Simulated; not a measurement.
# ZrO2 (P4_2/nmc): ε∞ along the axis against volume, fitted and tested on a withheld row

System: ZrO2 (P4_2/nmc), 4 O and 2 Zr in the cell. From the study “ZrO2 (P4_2/nmc): zone-centre modes under pressure”.

Method: DFT LDA, scalar-relativistic, plane waves, PAW; PAW set soft_1. Settings shared by all rows: cutoff 420 eV. The PAW files were made for PBE; the program adapts parts of them to the functional of the run, but their partial waves stay those of PBE, an approximation that was not tested in this session. Only the zone centre was solved, so an instability at another wavevector cannot show here.

Each row is one cell with its response, relaxed at fixed volume as far as symmetry leaves anything free; energies are extrapolated to zero smearing, and E0 is that at rest; the axis is the Cartesian z axis of the cell; shape and atoms are relaxed in each cell where symmetry leaves them free.

Computed values, one withheld:

| volume (Å³/atom) | ε∞ along the axis |
| --- | --- |
| 9.707 | 5.6797 |
| 9.9227 | 5.5836 |
| 10.138 | 5.4908 |
| 10.354 | 5.4028 |
| 10.57 | 5.3189 |
| 10.678 | 5.2788 |
| 10.786 | 5.2396 |
| 11.001 | 5.1640 |
| 11.217 | 5.0917 |
| 11.433 | ? |

What ε∞ along the axis should the row at volume = 11.433 Å³/atom hold? Fit a suitable law to the other rows.

**Law.** No simple law fixes how ε∞ follows the volume; over a few percent its logarithm is smooth, so a cubic in u = ln(V/10.678) is fitted. In symbols, ln ε∞ = c0 + c1 u + c2 u² + c3 u³.

**Fit.** Least squares on 9 rows gives c0 = 1.66368, c1 = -0.747013, c2 = 0.270832 and c3 = 0.508683.

```
volume (Å³/atom)   ln ε∞  computed      fit  computed − fit
           9.707  1.7369    5.6797  5.67982        -0.00012
          9.9227  1.7198    5.5836  5.58307         0.00053
          10.138  1.7031    5.4908  5.49097        -0.00017
          10.354  1.6869    5.4028  5.40292        -0.00012
           10.57  1.6713    5.3189  5.31909        -0.00019
          10.678  1.6637    5.2788  5.27870         0.00010
          10.786  1.6562    5.2396  5.23931         0.00029
          11.001  1.6417    5.1640  5.16380         0.00020
          11.217  1.6276    5.0917  5.09170         0.00000
```

At u = 0 the slope d ln ε∞ / d ln V is -0.747, so ε∞ falls as the cell expands.

**Prediction.** At volume = 11.433 Å³/atom, the fit gives ln ε∞ = 1.6141, so the law predicts 5.02322. The computed value is 5.0222, 0.00102 below the prediction (under 0.1 % of it). The row lies beyond the fitted rows, so this is an extrapolation.

Measured cost of this study's runs, whether or not they are used above (LDA, ZrO2, 6 atoms, cutoff 420 eV), all on 8 threads of Arm Neoverse V1, shared host:

| run | k-mesh | runs | wall time |
| --- | --- | --- | --- |
| cell relaxation | 6×6×6 | 1 | 6.9 s |
| cell relaxation | 8×8×6 | 10 | 2.3 to 8.6 s each |
| DFPT phonons and Raman tensors | 8×8×6 | 1 | 2.3 min |
| DFPT phonons | 8×8×6 | 9 | 47 to 59 s each |

[Logs are printed without paths, hosts, clocks, repeated set-up lines and the standing remarks that a program may print on its own settings, such as how far it seeks lower states.]

[Hosts, paths, dates, database ids (printed as entryN), source tags and the programs' standing remarks are cut or masked in the printed files.]
